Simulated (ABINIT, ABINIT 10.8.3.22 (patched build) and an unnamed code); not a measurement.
**Do two plane-wave codes agree on MgO (Fm-3m)?**

Wanted: a cross-check of GW on MgO (Fm-3m) between programs and kinds of potentials.

Main program and level: ABINIT 10.8.3.22 (patched build) and the unnamed code; PBE and many-body steps on it, plane waves.

Report form: the programs' logs are mostly left out.

## 1. Starting point

Symmetry: Fm-3m, No. 225, cubic system. Conventional cell: a = 4.194 Å, b = 4.194 Å, c = 4.194 Å, α = 90.00°, β = 90.00°, γ = 90.00°. Mg has 6 O at 2.10 Å nearest. Nearest to O lie 6 Mg at 2.10 Å. Farther neighbours and most contacts between anions are not listed.

The cell and positions are those that the Materials Project relaxed with its own functionals (PBE, PBE+U or r2SCAN), kept fixed.

## 2. Empty states on the mesh, 4×4×4 mesh, 69 bands

This step: ABINIT 10.8.3.22 (patched build); DFT, PBE, plane waves, norm-conserving pseudopotentials.

The sums over transitions need many empty states on a uniform mesh; this step solves for them.

run.abi

```
acell 3*1.0 Angstrom
rprim 
  -0.000000000000 2.097001392700 2.097001392700
  2.097001392700 -0.000000000000 2.097001392700
  2.097001392700 2.097001392700 -0.000000000000
ntypat 2
znucl 12 8
natom 2
typat 1 2
xred 
  0.000000000000 0.000000000000 0.000000000000
  0.500000000000 0.500000000000 0.500000000000
pp_dirpath "pseudos"
pseudos "Mg.upf, O.upf"
ecut 38
ngkpt 4 4 4
nshiftk 1
shiftk 0 0 0
kptopt 1
chksymbreak 0
iscf -2
irdden 1
istwfk *1
nband 69
nbdbuf 6
tolwfr 1e-09
nstep 60
prtvol 0
indata_prefix "in"
outdata_prefix "out"
tmpdata_prefix "tmp"
```

The run is started by

```console
abinit run.abi > log
```

Numbers from this step:

* gap: 4.895 eV
* k of the valence top: 0, 0, 0
* k of the conduction bottom: 0, 0, 0
* least direct gap: 4.895 eV
* k points computed: 8
* lowest point of the top converged band, above the valence top: 106.6488 eV

On this mesh the gap is 4.895 eV.

The density comes from a self-consistent run that is not shown.

## 3. Screening, 4×4×4 mesh, 30 bands, screening to 141.5 eV

The RPA dielectric matrix is built and inverted for each q.

This step: RPA screening on PBE, plane waves, norm-conserving pseudopotentials.

Edit run.abi of step 2 so:

```diff
@@ -20,10 +20,11 @@
 chksymbreak 0
-iscf -2
-irdden 1
 istwfk *1
-nband 69
-nbdbuf 6
-tolwfr 1e-09
-nstep 60
-prtvol 0
+occopt 1
+irdwfk 1
+optdriver 3
+nband 30
+ecuteps 5.2
+inclvkb 2
+awtr 1
+symchi 1
 indata_prefix "in"
```

The run is started by

```console
abinit run.abi > log
```

Numbers from this step:

```yaml
eps_infinity_with_local_fields_on_this_mesh_along_the_program_s_q_direction: 3.184
the_same_without_local_fields: 3.388
plasma_frequency: 34.59 eV
plane_waves_in_the_screening_matrix: 65
```

Local fields lower ε∞ by 6 %. On a Γ-centred mesh this coarse the value itself is usually too large, while a short band sum pulls it down.

## 4. ABINIT, norm-conserving, Godby-Needs plasmon pole

The self-energy is evaluated for the states that the input lists, and the levels follow from it, in one-shot runs by the linearised quasiparticle equation.

This step: G0W0 on PBE, plane waves, norm-conserving pseudopotentials.

Edit run.abi of step 3 so:

```diff
@@ -23,8 +23,15 @@
 irdwfk 1
-optdriver 3
+optdriver 4
 nband 30
+gwcalctyp 0
+ecutsigx 38
+symsigma 1
+nkptgw 1
+kptgw 
+  0.0000000000 0.0000000000 0.0000000000
+bdgw 
+  6 12
 ecuteps 5.2
-inclvkb 2
-awtr 1
-symchi 1
+irdscr 1
+ppmodel 1
 indata_prefix "in"
```

The run is started by

```console
abinit run.abi > log
```

Numbers from this step:

```
G0W0 gap on the points computed              : 7.003 eV
starting gap on the mesh                     : 4.895 eV
k of the valence top                         : 0, 0, 0
k of the conduction bottom                   : 0, 0, 0
Z at the valence top                         : 0.81
Z at the conduction bottom                   : 0.856
least direct G0W0 gap on the computed points : 7.003 eV
```

The gap on the mesh goes from 4.89 eV to 7.00 eV, a correction of +2.11 eV.

## 5. Screening, 4×4×4 mesh, 30 bands, screening to 141.5 eV

This step: RPA screening on PBE, plane waves, norm-conserving pseudopotentials.

Edit run.abi of step 4 so:

```diff
@@ -23,15 +23,14 @@
 irdwfk 1
-optdriver 4
+optdriver 3
 nband 30
-gwcalctyp 0
-ecutsigx 38
-symsigma 1
-nkptgw 1
-kptgw 
-  0.0000000000 0.0000000000 0.0000000000
-bdgw 
-  6 12
 ecuteps 5.2
-irdscr 1
-ppmodel 1
+inclvkb 2
+awtr 1
+symchi 1
+gwcalctyp 2
+nfreqre 16
+freqremax 40 eV
+nfreqim 8
+spmeth 1
+nomegasf 120
 indata_prefix "in"
```

The run is started by

```console
abinit run.abi > log
```

This step gave:

| Property | Result |
| --- | --- |
| ε∞ with local fields, on this mesh, along the program's q direction | 3.193 |
| the same without local fields | 3.397 |
| plasma frequency | 34.59 eV |
| plane waves in the screening matrix | 65 |

## 6. ABINIT, norm-conserving, contour deformation

This step: G0W0 on PBE, plane waves, norm-conserving pseudopotentials.

Edit run.abi of step 5 so:

```diff
@@ -23,14 +23,14 @@
 irdwfk 1
-optdriver 3
+optdriver 4
 nband 30
+gwcalctyp 2
+ecutsigx 38
+symsigma 1
+nkptgw 1
+kptgw 
+  0.0000000000 0.0000000000 0.0000000000
+bdgw 
+  6 12
 ecuteps 5.2
-inclvkb 2
-awtr 1
-symchi 1
-gwcalctyp 2
-nfreqre 16
-freqremax 40 eV
-nfreqim 8
-spmeth 1
-nomegasf 120
+irdscr 1
 indata_prefix "in"
```

The run is started by

```console
abinit run.abi > log
```

Numbers from this step:

- G0W0 gap on the points computed: 6.993 eV
- starting gap on the mesh: 4.895 eV
- k of the valence top: 0, 0, 0
- k of the conduction bottom: 0, 0, 0
- Z at the valence top: 0.789
- Z at the conduction bottom: 0.84
- least direct G0W0 gap on the computed points: 6.993 eV

Against G0W0 in ABINIT (4×4×4 mesh, 30 bands, screening to 141.5 eV, Godby-Needs plasmon pole), the gap moves by −0.010 eV.

## 7. The unnamed code, norm-conserving, Godby-Needs plasmon pole

This step: unnamed code; G0W0 on PBE, plane waves, norm-conserving pseudopotentials.

Now the one-shot GW correction: screening in the RPA, then the self-energy of the levels asked for.

input.yaml

```yaml
crystal:
  lattice:
    - [0.0, 2.0970013927, 2.0970013927]
    - [2.0970013927, 0.0, 2.0970013927]
    - [2.0970013927, 2.0970013927, 0.0]
  atoms:
    - { symbol: Mg, position: [0.0, 0.0, 0.0] }
    - { symbol: O, position: [0.5, 0.5, 0.5] }
kpoints:
  mp_grid: { grid: [4, 4, 4] }
hamiltonian:
  xc: pbe
  pseudopotentials: { kind: nc, accuracy: standard }
scf:
  occupations: { method: fixed }
gw:
  n_empty_bands: 22
  ecut_chi: 141.5
  qp_bands: [v2, c2]
  qp_kpoints: [[0.0, 0.0, 0.0]]
  screening: { model: godby_needs }
  pair_densities: pseudo
  plasmon_pole_fit_frequency: 34.5863
basis:
  ecutwfc: 1034.03
```

The run is started by

```console
dft run input.yaml --threads 1 --pin off --max-ram 1382MiB --backend cpu --events-out ev --progress --plain --runs-dir out
```

The job ended after 2 s (1 thread; peak memory 0.24 GiB).

Numbers from this step:

- G0W0 gap on the points computed: 7.039 eV
- starting gap on the mesh: 4.887 eV
- Z at the valence top: 0.8084
- Z at the conduction bottom: 0.8540
- k of the valence top: 0, 0, 0
- k of the conduction bottom: 0, 0, 0
- gap by the linearised equation: 7.049 eV

Against G0W0 in ABINIT (4×4×4 mesh, 30 bands, screening to 141.5 eV, Godby-Needs plasmon pole), the gap moves by +0.036 eV.

## 8. The unnamed code, PAW, contour deformation

This step: G0W0 on PBE, plane waves, PAW.

input.yaml, the sections that differ from step 7:

```yaml
hamiltonian:
  xc: pbe
gw:
  n_empty_bands: 22
  ecut_chi: 141.5
  qp_bands: [v2, c2]
  qp_kpoints: [[0.0, 0.0, 0.0]]
  screening: { model: contour_deformation }
# crystal, kpoints, scf: as in step 7
# basis: removed
```

Elapsed: 1.1 s, on 1 thread; peak memory 0.24 GiB.

This step gave:

```
G0W0 gap on the points computed : 7.169 eV
starting gap on the mesh        : 4.862 eV
Z at the valence top            : 0.7899
Z at the conduction bottom      : 0.8420
k of the valence top            : 0, 0, 0
k of the conduction bottom      : 0, 0, 0
gap by the linearised equation  : 7.190 eV
```

Against G0W0 in ABINIT (4×4×4 mesh, 30 bands, screening to 141.5 eV, contour deformation), the gap moves by +0.176 eV.

## 9. The unnamed code, norm-conserving, contour deformation

This step: G0W0 on PBE, plane waves, norm-conserving pseudopotentials.

Edit input.yaml of step 8 so:

```diff
@@ -12,2 +12,3 @@
   xc: pbe
+  pseudopotentials: { kind: nc, accuracy: standard }
 scf:
@@ -20 +21,4 @@
   screening: { model: contour_deformation }
+  pair_densities: pseudo
+basis:
+  ecutwfc: 1034.03
```

The job ended after 2.8 s (1 thread; peak memory 0.23 GiB).

Numbers from this step:

- G0W0 gap on the points computed: 7.025 eV
- starting gap on the mesh: 4.887 eV
- k of the valence top: 0, 0, 0
- k of the conduction bottom: 0, 0, 0
- gap by the linearised equation: 7.044 eV

Against G0W0 in ABINIT (4×4×4 mesh, 30 bands, screening to 141.5 eV, contour deformation), the gap moves by +0.032 eV.

## 10. The runs together

Times are wall times on the hardware named with each run, good to a factor of about two.

| run | mesh | bands | screening cutoff (eV) | DFT gap (eV) | gap on the mesh (eV) | direct (eV) | ε∞ used | time |
| --- | --- | --- | --- | --- | --- | --- | --- | --- |
| ABINIT, norm-conserving, Godby-Needs plasmon pole | 4×4×4 | 30 | 141.5 | 4.895 | 7.003 | 7.003 | 3.18 | - |
| ABINIT, norm-conserving, contour deformation | 4×4×4 | 30 | 141.5 | 4.895 | 6.993 | 6.993 | 3.19 | - |
| unnamed code, norm-conserving, Godby-Needs plasmon pole | 4×4×4 | 30 | 141.5 | 4.887 | 7.039 | - | 3.19 | 2 s |
| unnamed code, PAW, contour deformation | 4×4×4 | 30 | 141.5 | 4.862 | 7.169 | - | 3.21 | 1.1 s |
| unnamed code, norm-conserving, contour deformation | 4×4×4 | 30 | 141.5 | 4.887 | 7.025 | - | 3.19 | 2.8 s |

## 11. Outcome

- ABINIT, norm-conserving, Godby-Needs plasmon pole: 7.003 eV
- ABINIT, norm-conserving, contour deformation: 6.993 eV
- unnamed code, norm-conserving, Godby-Needs plasmon pole: 7.039 eV
- unnamed code, PAW, contour deformation: 7.169 eV
- unnamed code, norm-conserving, contour deformation: 7.025 eV
- known limits: not at the basis limit; coarse k mesh

What this shows: unnamed code, norm-conserving, Godby-Needs plasmon pole lies +0.036 eV from ABINIT, norm-conserving, Godby-Needs plasmon pole; the starts differ by −0.007 eV and the shifts by +0.044 eV. The unnamed code solves the quasiparticle equation for its root while ABINIT linearises it; linearised, the unnamed code gives 7.049 eV, +0.046 eV from ABINIT. The unnamed code, PAW, contour deformation lies +0.176 eV from ABINIT, norm-conserving, contour deformation; the starts differ by −0.033 eV and the shifts by +0.209 eV. The unnamed code solves the quasiparticle equation for its root while ABINIT linearises it; linearised, the unnamed code gives 7.190 eV, +0.197 eV from ABINIT. The unnamed code, norm-conserving, contour deformation lies +0.032 eV from ABINIT, norm-conserving, contour deformation; the starts differ by −0.007 eV and the shifts by +0.040 eV. The unnamed code solves the quasiparticle equation for its root while ABINIT linearises it; linearised, the unnamed code gives 7.044 eV, +0.051 eV from ABINIT. Rows with PAW differ in potentials and in the treatment of core-valence exchange; only pairs with norm-conserving files and the same frequency model test the programs themselves. The unnamed code builds its density on the GW mesh itself and its time holds the whole chain; ABINIT read a density from a denser mesh. Bands and cutoff are finite, so the gap is not at the basis limit. The miss can reach some tenths of an eV and take either sign; the mesh is an error of its own. In the G0W0 runs levels were corrected at 1 k point alone, so a gap called «on the mesh» is the least over those, and an edge elsewhere would be missed. The 4×4×4 mesh is coarse for this cell (its supercell is 12 Å along the shortest edge). The RPA ε∞ on it, from the PBE start, is 3.19; such meshes misread the long-range screening, most where the gap is narrow.

[Paths, hosts, dates, memory and timing lines, banners, echoed tables and standing remarks are left out of the program output.]

[Logs are printed without paths, hosts, clocks, repeated set-up lines and the standing remarks that a program may print on its own settings, such as how far it seeks lower states.]

[Runs of the session that timed out or met a known fault of the program may be left out.]

[Hosts, paths, dates, database ids (printed as entryN), source tags and the programs' standing remarks are cut or masked in the printed files.]

[G0W0 gaps are taken among the corrected bands and points alone; a level outside them can change the order at an edge.]

[Where the unnamed code stands beside ABINIT at settings called matched, ABINIT's density can come from a denser mesh and the files from another edition; pairs whose starting gaps differed by over 0.03 eV were left out, so agreement reads better than it is.]
